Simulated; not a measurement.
# TiO2: what the settings do to the optical spectrum

Settings are changed, step by step, from a base run on TiO2.

Main program and level: unnamed code; DFT, PBE, plane-wave PAW, default files, scalar-relativistic, independent-particle optical response without local fields.

## (1) The starting structure

Symmetry: Imma, No. 74, orthorhombic system. The conventional cell has a = 5.946 Å, b = 6.575 Å, c = 6.575 Å, α = 90.00°, β = 90.00°, γ = 90.00°. Nearest to Ti lie 6 O at 1.96 to 2.00 Å. Nearest to Ti lie 6 O at 1.94 to 2.00 Å. Nearest to O lie 3 Ti at 1.94 to 2.00 Å. Nearest to O lie 3 Ti at 1.96 to 2.00 Å. Farther neighbours and most contacts between anions are not listed.

Coordinates:

```cif
data_structure
_symmetry_space_group_name_H-M 'Imma'
_symmetry_Int_Tables_number 74
_cell_length_a 5.9463
_cell_length_b 6.5747
_cell_length_c 6.5748
_cell_angle_alpha 90.000
_cell_angle_beta 90.000
_cell_angle_gamma 90.000
_cell_volume 257.05
loop_
_atom_site_label
_atom_site_type_symbol
_atom_site_symmetry_multiplicity
_atom_site_Wyckoff_symbol
_atom_site_fract_x
_atom_site_fract_y
_atom_site_fract_z
_atom_site_occupancy
Ti1 Ti 4 d 0.25000 0.75000 0.25000 1
Ti2 Ti 4 e 0.00000 0.25000 0.24525 1
O1 O 8 i 0.25015 0.25000 0.44508 1
O2 O 8 h 0.00000 0.05490 0.74962 1
```

## (2) Spectrum

With the density converged, the vertical transitions are summed over the zone.

The input, input.yaml:

```yaml
crystal:
  lattice:
    - [-2.97316, 3.287369, 3.287402]
    - [2.97316, -3.287369, 3.287402]
    - [2.97316, 3.287369, -3.287402]
  atoms:
    - { symbol: Ti, position: [0.0, 0.5, 0.0] }
    - { symbol: Ti, position: [0.0, 0.0, 0.5] }
    - { symbol: Ti, position: [0.495245, 0.245245, 0.25] }
    - { symbol: Ti, position: [0.504755, 0.754755, 0.75] }
    - { symbol: O, position: [0.695081, 0.69523, 0.500149] }
    - { symbol: O, position: [0.695081, 0.194932, 0.999851] }
    - { symbol: O, position: [0.804516, 0.749617, 0.054899] }
    - { symbol: O, position: [0.194718, 0.749617, 0.445101] }
    - { symbol: O, position: [0.805282, 0.250383, 0.554899] }
    - { symbol: O, position: [0.304919, 0.805068, 0.000149] }
    - { symbol: O, position: [0.195484, 0.250383, 0.945101] }
    - { symbol: O, position: [0.304919, 0.30477, 0.499851] }
kpoints:
  mp_grid: { grid: [5, 5, 5] }
scf:
  occupations: { method: fixed }
hamiltonian:
  xc: pbe
  pseudopotentials: { kind: paw }
output:
  optics:
    e_range: [0, 14]
    de: 0.05
    sigma: 0.1
    nscf_kmesh: { grid: [6, 6, 6] }
    bands: { spectra_wanted_up_to: 14 }
```

Run with:

```console
$ dft run input.yaml --threads 4 --pin off --max-ram 8192MiB --backend cpu --events-out ev --progress --plain --runs-dir out
```

Numbers of over 12 decimals in the logs are rounded to 6 here.

Output:

```text
[...]
Crystal: 12 atoms, lattice volume = 128.523 Å³
Basis set: ecut = 420 eV, 2497 PW (Γ)
Bands: 60, of which v1, the nominal top of the filled ones, is band 48 counted from 1 (47 counted from 0)
[...]
Space group: Imma (ITA 74), of the structure as read, at distance tolerance 5.0e-5 Å
k-points: 27 of 125
[...]
preconditioner: auto → Resta (q_TF=auto, 2.599 Å⁻¹)  ε∞=9.0  [insulator: Δε(μ)=1.815 eV  Ē_g=9.252 eV  n_scr=42 (ndim 8)  ℏωp=26.2 eV  f_vac=0.025  ε∞_Penn≈9.0]
[...]
SCF 1 converged in 12 iterations: F = -14554.605808 eV  dr2 = 1.49e-12
[...]
SCF converged after 12 iterations
Free energy (F): -14554.605808 eV
[...]
Fermi energy:    8.691507 eV
[...]
(head of the table of spectra)
# eps_inf(xx yy zz) = 9.030025 7.583933 7.572650
# eps_inf_bands = all
# eps_inf_summed_bands(xx yy zz) = 8.844856 7.371325 7.360414
# eps_inf_completed(xx yy zz) = 9.030025 7.583933 7.572650
# k_sum = mesh_cells
# eps2_relative_error = 0.0008
# eps_inf_relative_error = 0.0037
# f_sum_n_eff(xx yy zz) = 48.367027 46.346183 46.345305 of n_electrons = 96.000000
# f_sum_n_eff_momentum_only(xx yy zz) = 40.885540 39.701476 39.695903
# n_bands = 93
# n_bands_set_by = photon_energy
# valid_up_to_ev = 21.257807
# loss_band_truncation_warned_of = loss_summed_bands_xx
# evaluated_top_ev = 81.000000
# all_electron_strengths = true
# band_completion = completed
# lanczos_steps = 11
# wanted_up_to_ev = 14.000000
# change_inside_cells = 0.0016 (estimated)
```

Wall time 2.4 min (4 threads of Arm Neoverse V1, shared host); peak memory 2.8 GiB.

This step gave:

* electronic dielectric constant ε∞, mean over x, y and z (by symmetry where fewer were run): 8.062
* absorption onset, first axis (α over 10⁴ cm⁻¹, or the direct gap if that lies higher): 2.310 eV
* main peak of Im epsilon, first axis: 3.642 eV
* photocurrent from vertical transitions in a film 500 nm thick on a perfect mirror (two passes), AM1.5G, no front reflection, all carriers collected: 10.13 mA/cm²
* least direct gap on the mesh: 1.838 eV
* bands summed: 93
* spectra valid up to: 21.26 eV
* program's estimate of the k-sum error in Im epsilon: 0.08 %
* electrons in the f-sum: 48.37

The Im ε has structure finer than the step of the table below, so its rows give means over 0.25 eV, whole bins alone (the curve runs from 0 to 14 eV). Peaks (eV: height): E ∥ x 3.650: 15.9, 5.750: 6.87, 7.200: 15.2; E ∥ y 2.900: 12.6, 3.350: 11.8, 4.350: 10.8, 7.300: 8.26; E ∥ z 2.900: 12.5, 3.350: 11.7, 4.350: 10.8, 7.300: 8.33.

Im ε against photon energy; means over each step:

| photon energy (eV) | E ∥ x | E ∥ y | E ∥ z |
| --- | --- | --- | --- |
| 1.50 | 0 | 0 | 0 |
| 1.75 | 6.6e-5 | 0.00217 | 0.00199 |
| 2.00 | 0.00396 | 0.0544 | 0.0517 |
| 2.25 | 0.223 | 0.260 | 0.249 |
| 2.50 | 2.73 | 1.27 | 1.23 |
| 2.75 | 9.50 | 7.25 | 7.10 |
| 3.00 | 12.0 | 10.4 | 10.4 |
| 3.25 | 12.6 | 10.3 | 10.2 |
| 3.50 | 14.4 | 10.3 | 10.2 |
| 3.75 | 14.4 | 9.49 | 9.53 |
| 4.00 | 10.7 | 8.29 | 8.29 |
| 4.25 | 9.20 | 9.38 | 9.32 |
| 4.50 | 6.92 | 8.75 | 8.78 |
| 4.75 | 5.25 | 6.16 | 6.19 |
| 5.00 | 3.75 | 4.65 | 4.68 |
| 5.25 | 2.88 | 3.81 | 3.82 |
| 5.50 | 3.93 | 3.40 | 3.40 |
| 5.75 | 6.27 | 3.53 | 3.53 |
| 6.00 | 5.24 | 4.06 | 4.05 |
| 6.25 | 4.91 | 4.30 | 4.30 |
| 6.50 | 5.81 | 5.17 | 5.14 |
| 6.75 | 6.81 | 6.44 | 6.43 |
| 7.00 | 10.8 | 6.38 | 6.35 |
| 7.25 | 14.9 | 7.83 | 7.84 |
| 7.50 | 11.2 | 6.67 | 6.70 |
| 7.75 | 8.93 | 5.86 | 5.89 |
| 8.00 | 8.31 | 5.17 | 5.23 |
| 8.25 | 6.66 | 3.54 | 3.53 |
| 8.50 | 4.02 | 2.15 | 2.14 |
| 8.75 | 4.17 | 1.59 | 1.59 |
| 9.00 | 4.38 | 1.72 | 1.73 |
| 9.25 | 2.82 | 1.70 | 1.71 |
| 9.50 | 1.75 | 1.55 | 1.55 |
| 9.75 | 1.52 | 1.36 | 1.36 |
| 10.00 | 1.10 | 1.26 | 1.27 |
| 10.25 | 0.954 | 1.15 | 1.15 |
| 10.50 | 0.850 | 1.02 | 1.02 |
| 10.75 | 0.720 | 0.979 | 0.981 |
| 11.00 | 0.586 | 0.912 | 0.912 |
| 11.25 | 0.468 | 0.893 | 0.894 |
| 11.50 | 0.411 | 1.05 | 1.04 |
| 11.75 | 0.390 | 1.14 | 1.14 |
| 12.00 | 0.404 | 1.13 | 1.14 |
| 12.25 | 0.503 | 1.17 | 1.18 |
| 12.50 | 0.840 | 1.35 | 1.37 |
| 12.75 | 0.893 | 1.67 | 1.70 |
| 13.00 | 0.719 | 2.11 | 2.08 |
| 13.25 | 0.620 | 1.66 | 1.66 |
| 13.50 | 0.665 | 1.23 | 1.22 |
| 13.75 | 0.813 | 1.03 | 1.03 |

## (3) Functional LDA

The cell stays as it is, so only the potential changes with the functional.

This step: DFT, LDA, plane-wave PAW, default files, scalar-relativistic, independent-particle optical response without local fields.

input.yaml, as its differences from that of step 2:

```diff
@@ -23,3 +23,3 @@
 hamiltonian:
-  xc: pbe
+  xc: lda
   pseudopotentials: { kind: paw }
```

Output:

```text
[...]
Crystal: 12 atoms, lattice volume = 128.523 Å³
Basis set: ecut = 420 eV, 2497 PW (Γ)
Bands: 60, of which v1, the nominal top of the filled ones, is band 48 counted from 1 (47 counted from 0)
[...]
k-points: 27 of 125
[...]
SCF 1 converged in 12 iterations: F = -14260.435146 eV  dr2 = 9.89e-12
[...]
SCF converged after 12 iterations
Free energy (F): -14260.435146 eV
[...]
Fermi energy:    8.317639 eV
[...]
(head of the table of spectra)
# eps_inf(xx yy zz) = 9.375436 7.846142 7.834189
# eps_inf_bands = all
# eps_inf_summed_bands(xx yy zz) = 9.190572 7.632880 7.621293
# eps_inf_completed(xx yy zz) = 9.375436 7.846142 7.834189
# k_sum = mesh_cells
# eps2_relative_error = 0.0008
# eps_inf_relative_error = 0.0037
# f_sum_n_eff(xx yy zz) = 48.511310 46.434935 46.433789 of n_electrons = 96.000000
# f_sum_n_eff_momentum_only(xx yy zz) = 41.351238 40.132357 40.124273
# n_bands = 93
# n_bands_set_by = photon_energy
# valid_up_to_ev = 20.967265
# evaluated_top_ev = 80.100000
# all_electron_strengths = true
# band_completion = completed
# lanczos_steps = 11
# wanted_up_to_ev = 14.000000
# change_inside_cells = 0.0015 (estimated)
```

Wall time 2.3 min (4 threads); peak memory 2.8 GiB.

Numbers from this step:

- electronic dielectric constant ε∞, mean over x, y and z (by symmetry where fewer were run): 8.352
- absorption onset, first axis (α over 10⁴ cm⁻¹, or the direct gap if that lies higher): 2.234 eV
- main peak of Im epsilon, first axis: 3.594 eV
- photocurrent from vertical transitions in a film 500 nm thick on a perfect mirror (two passes), AM1.5G, no front reflection, all carriers collected: 11.51 mA/cm²
- least direct gap on the mesh: 1.756 eV
- spectra valid up to: 20.97 eV
- electrons in the f-sum: 48.51

The runs together, line E ∥ x. Table of Im ε, E ∥ x by photon energy; read off at these points:

| photon energy (eV) | base run | functional LDA |
| --- | --- | --- |
| 1.750 | 0 | 1.3e-4 |
| 2.000 | 0.00281 | 0.00789 |
| 2.250 | 0.0967 | 0.431 |
| 2.500 | 2.47 | 4.34 |
| 2.750 | 9.78 | 12.9 |
| 3.000 | 11.7 | 12.1 |
| 3.250 | 12.7 | 13.0 |
| 3.500 | 14.3 | 15.4 |
| 3.600 | 15.7 | 16.3 |
| 3.650 | 15.9 | 15.9 |
| 3.750 | 14.6 | 14.0 |
| 4.000 | 10.6 | 10.7 |
| 4.250 | 9.26 | 9.46 |
| 4.500 | 6.78 | 6.40 |
| 4.750 | 5.29 | 5.17 |
| 5.000 | 3.73 | 3.57 |
| 5.250 | 2.84 | 2.88 |
| 5.500 | 3.76 | 4.08 |
| 5.750 | 6.87 | 6.10 |
| 6.000 | 5.26 | 5.36 |
| 6.250 | 4.90 | 5.01 |
| 6.500 | 5.78 | 5.09 |
| 6.750 | 6.62 | 6.83 |
| 7.000 | 10.7 | 9.67 |
| 7.200 | 15.2 | 15.2 |
| 7.250 | 15.2 | 15.0 |
| 7.500 | 10.9 | 11.5 |
| 7.750 | 9.01 | 8.92 |
| 8.000 | 8.50 | 8.78 |
| 8.250 | 6.92 | 7.13 |
| 8.500 | 3.68 | 4.15 |
| 8.750 | 4.15 | 3.89 |
| 9.000 | 4.57 | 4.72 |
| 9.250 | 2.86 | 3.02 |
| 9.500 | 1.68 | 1.80 |
| 9.750 | 1.57 | 1.65 |
| 10.000 | 1.10 | 1.19 |
| 10.250 | 0.941 | 0.892 |
| 10.500 | 0.828 | 0.946 |
| 10.750 | 0.720 | 0.755 |
| 11.000 | 0.580 | 0.637 |
| 11.250 | 0.465 | 0.498 |
| 11.500 | 0.409 | 0.435 |
| 11.750 | 0.388 | 0.426 |
| 12.000 | 0.402 | 0.568 |
| 12.250 | 0.480 | 0.926 |
| 12.500 | 0.877 | 0.871 |
| 12.750 | 0.900 | 0.671 |
| 13.000 | 0.709 | 0.611 |
| 13.250 | 0.615 | 0.665 |
| 13.500 | 0.658 | 0.823 |
| 13.750 | 0.808 | 1.05 |
| 14.000 | 1.04 | 1.14 |

ε∞ goes from 8.06 to 8.35, the least direct gap goes from 1.84 to 1.76 eV, the onset goes from 2.31 to 2.23 eV and the main peak goes from 3.64 to 3.59 eV, at about the same cost.

## (4) Functional r2SCAN

The geometry of step 2 again, with the functional and the cutoff changed.

One rung up from the GGA: a meta-GGA.

This step: DFT, r2SCAN, plane-wave PAW, default files, scalar-relativistic, independent-particle optical response without local fields.

input.yaml, as its differences from that of step 3:

```diff
@@ -23,3 +23,3 @@
 hamiltonian:
-  xc: lda
+  xc: r2scan
   pseudopotentials: { kind: paw }
```

Total energies of two functionals don't compare. The cutoff isn't typed and follows the default for these files.

Output:

```text
[...]
Crystal: 12 atoms, lattice volume = 128.523 Å³
Basis set: ecut = 500 eV, 3215 PW (Γ), exchange–correlation on 180×180×180 points (64 copies of the dense FFT grid, shifted against one another)
Bands: 60, of which v1, the nominal top of the filled ones, is band 48 counted from 1 (47 counted from 0)
[...]
k-points: 27 of 125
[...]
SCF 1 converged in 12 iterations: F = -14585.078140 eV  dr2 = 8.04e-12
[...]
SCF converged after 12 iterations
Free energy (F): -14585.078140 eV
[...]
Fermi energy:    8.363673 eV
[...]
(head of the table of spectra)
# eps_inf(xx yy zz) = 7.872398 6.659067 6.650755
# eps_inf_bands = all
# eps_inf_summed_bands(xx yy zz) = 7.689551 6.451966 6.443978
# eps_inf_completed(xx yy zz) = 7.872398 6.659067 6.650755
# k_sum = mesh_cells
# eps2_relative_error = 0.0008
# eps_inf_relative_error = 0.0037
# f_sum_n_eff(xx yy zz) = 50.120696 48.102258 48.102443 of n_electrons = 96.000000
# f_sum_n_eff_momentum_only(xx yy zz) = 38.917960 37.822769 37.816285
# n_bands = 93
# n_bands_set_by = photon_energy
# valid_up_to_ev = 22.411152
# loss_band_truncation_warned_of = loss_summed_bands_xx
# evaluated_top_ev = 84.500000
# all_electron_strengths = true
# band_completion = completed
# lanczos_steps = 12
# wanted_up_to_ev = 14.000000
# change_inside_cells = 0.0019 (estimated)
```

The job ended after 3.9 min (4 threads; peak memory 3.3 GiB).

This step gave:

| Quantity | Value |
| --- | --- |
| electronic dielectric constant ε∞, mean over x, y and z (by symmetry where fewer were run) | 7.061 |
| absorption onset, first axis (α over 10⁴ cm⁻¹, or the direct gap if that lies higher) | 2.654 eV |
| main peak of Im epsilon, first axis | 7.674 eV |
| photocurrent from vertical transitions in a film 500 nm thick on a perfect mirror (two passes), AM1.5G, no front reflection, all carriers collected | 5.296 mA/cm² |
| least direct gap on the mesh | 2.164 eV |
| spectra valid up to | 22.41 eV |
| electrons in the f-sum | 50.12 |

The Im ε, E ∥ x has structure finer than the step of the table below, so its rows give means over 0.5 eV, whole bins alone (the curve runs from 0 to 14 eV). Peaks (eV: height): base run 3.65: 15.9, 5.75: 6.87, 7.20: 15.2; functional r2SCAN 4.00: 14.3, 6.20: 7.12, 7.65: 14.7.

The runs together, line E ∥ x. Im ε, E ∥ x against photon energy; means over each step:

| photon energy (eV) | base run | functional r2SCAN |
| --- | --- | --- |
| 1.5 | 0 | 0 |
| 2.0 | 0.0115 | 5.6e-5 |
| 2.5 | 3.33 | 0.134 |
| 3.0 | 12.0 | 5.27 |
| 3.5 | 14.2 | 10.8 |
| 4.0 | 11.1 | 13.0 |
| 4.5 | 7.09 | 8.80 |
| 5.0 | 3.84 | 5.78 |
| 5.5 | 4.28 | 3.07 |
| 6.0 | 5.40 | 4.57 |
| 6.5 | 5.80 | 4.79 |
| 7.0 | 10.9 | 5.90 |
| 7.5 | 11.5 | 11.6 |
| 8.0 | 8.17 | 10.3 |
| 8.5 | 4.54 | 7.60 |
| 9.0 | 4.09 | 3.94 |
| 9.5 | 1.90 | 3.80 |
| 10.0 | 1.14 | 1.75 |
| 10.5 | 0.855 | 1.07 |
| 11.0 | 0.590 | 0.796 |
| 11.5 | 0.415 | 0.547 |
| 12.0 | 0.410 | 0.376 |
| 12.5 | 0.789 | 0.349 |
| 13.0 | 0.733 | 0.492 |
| 13.5 | 0.678 | 0.836 |

ε∞ goes from 8.06 to 7.06, the least direct gap goes from 1.84 to 2.16 eV, the onset goes from 2.31 to 2.65 eV and the main peak, at 3.64 eV before, now lies at 7.67 eV, at 1.7 times the base run's time.

## (5) Static response with local fields, r2SCAN

Perturbation theory gives the static response with local fields and the functional's kernel, and it needs no empty bands.

This step: DFT, r2SCAN, plane-wave PAW, default files, scalar-relativistic, static field response by perturbation theory with local fields.

input.yaml, as its differences from that of step 4:

```diff
@@ -25,8 +25,2 @@
   pseudopotentials: { kind: paw }
-output:
-  optics:
-    e_range: [0, 14]
-    de: 0.05
-    sigma: 0.1
-    nscf_kmesh: { grid: [6, 6, 6] }
-    bands: { spectra_wanted_up_to: 14 }
+dielectric: {}
```

Output:

```text
[...]
Crystal: 12 atoms, lattice volume = 128.523 Å³
Basis set: ecut = 500 eV, 3215 PW (Γ), exchange–correlation on 192×192×192 points (64 copies of the dense FFT grid, shifted against one another)
Bands: 60, of which v1, the nominal top of the filled ones, is band 48 counted from 1 (47 counted from 0)
[...]
k-points: 63 of 125 (irreducible under 1 space group operation, time reversal used)
[...]
SCF 1 converged in 11 iterations: F = -14585.078140 eV  dr2 = 3.21e-11
[...]
DFPT response loops at Γ: preconditioner auto → Resta (q_TF=auto, 2.599 Å⁻¹)  ε∞=5.3 (no band partly filled); β = 1.00, the filter's whole step (`scf.mixing.beta` (0.50) is not read by the response loops at its default; to damp them type it under 1.00, their step now; it binds the ground state too); Broyden in place of MSR1
[...]
Bands: 49, of which v1, the nominal top of the filled ones, is band 48 counted from 1 (47 counted from 0)
k-points: 45 of 216
[...]
SCF 1 converged in 6 iterations: F = -14584.828620 eV  dr2 = 2.95e-8
[...]
SCF converged after 11 iterations
Free energy (F): -14585.078140 eV
[...]
Fermi energy:    8.363672 eV
[...]
ε∞ (high-frequency dielectric tensor):
[...]
solved inside a basis spanned on kpoints, on 6×6×6 k-points, its susceptibility summed on 8×8×8: ε∞ is read to err by 3.4e-2, Z* by 3.7e-2 e (field_mesh: kpoints solves on kpoints); Z* is corrected for what the basis lacks
```

Wall time 7.8 min (4 threads); peak memory 4 GiB; 30 min of CPU time.

Numbers from this step:

* electronic dielectric constant ε∞, mean over x, y and z (by symmetry where fewer were run): 7.043

ε∞ with local fields:

```
7.93 0.00 0.00
0.00 6.60 0.00
0.00 0.00 6.59
```

Diagonal elements. Born, by row:

| atom | Z*xx (e) | Z*yy (e) | Z*zz (e) |
| --- | --- | --- | --- |
| Ti1 | 7.529 | 5.143 | 7.073 |
| Ti2 | 7.529 | 5.143 | 7.073 |
| Ti3 | 7.507 | 7.082 | 5.13 |
| Ti4 | 7.507 | 7.082 | 5.13 |
| O5 | -3.756 | -1.336 | -4.762 |
| O6 | -3.756 | -1.336 | -4.762 |
| O7 | -3.762 | -4.776 | -1.339 |
| O8 | -3.762 | -4.776 | -1.339 |
| O9 | -3.762 | -4.776 | -1.339 |
| O10 | -3.756 | -1.336 | -4.762 |
| O11 | -3.762 | -4.776 | -1.339 |
| O12 | -3.756 | -1.336 | -4.762 |

The principal values of the ε∞ with local fields are 6.59, 6.60 and 7.93.

## (6) The ladder

Missteps, static runs and runs along another axis are left out of this table.

Times are for 4 threads of Arm Neoverse V1, shared host. The runs compared:

| no. | run | main peak of Im epsilon, first axis (eV) | electronic dielectric constant ε∞, mean over x, y and z (by symmetry where fewer were run) | least direct gap on the mesh (eV) | absorption onset, first axis (α over 10⁴ cm⁻¹, or the direct gap if that lies higher) (eV) | time | memory (GiB) |
| --- | --- | --- | --- | --- | --- | --- | --- |
| 1 | spectrum | 3.642 | 8.062 | 1.838 | 2.310 | 2.4 min | 2.8 |
| 2 | functional LDA | 3.594 | 8.352 | 1.756 | 2.234 | 2.3 min | 2.8 |
| 3 | functional r2SCAN | 7.674 | 7.061 | 2.164 | 2.654 | 3.9 min | 3.3 |

## (7) What came out

```
electronic dielectric constant ε∞, mean over x, y and z (by symmetry where fewer were run) (independent particles)                                  : 8.06
absorption onset, first axis (α over 10⁴ cm⁻¹, or the direct gap if that lies higher)                                                               : 2.31 eV
main peak of Im epsilon, first axis                                                                                                                 : 3.64 eV
photocurrent from vertical transitions in a film 500 nm thick on a perfect mirror (two passes), AM1.5G, no front reflection, all carriers collected : 10.1 mA/cm²
electronic dielectric constant ε∞, mean over x, y and z (by symmetry where fewer were run) (static response with local fields, r2SCAN)              : 7.04
```

In words: ε∞ moves most in “functional r2SCAN” (-12 %) and “functional LDA” (+4 %). The absorption coefficient passes 10⁴ cm⁻¹ only at 2.31 eV, 0.47 eV above the least direct gap: the lowest transitions are weak or forbidden for this polarisation, or few states take part. In the base spectrum excitons and phonon-assisted transitions are missing, and so are local fields; PBE gaps are as a rule too small, which pulls the onset down and ε∞ up. In the base run ε includes the program's bounded estimate of what the bands above those summed add.

[Logs are printed without paths, hosts, clocks, repeated set-up lines and the standing remarks that a program may print on its own settings, such as how far it seeks lower states.]

[Hosts, paths, dates, database ids (printed as entryN), source tags and the programs' standing remarks are cut or masked in the printed files.]
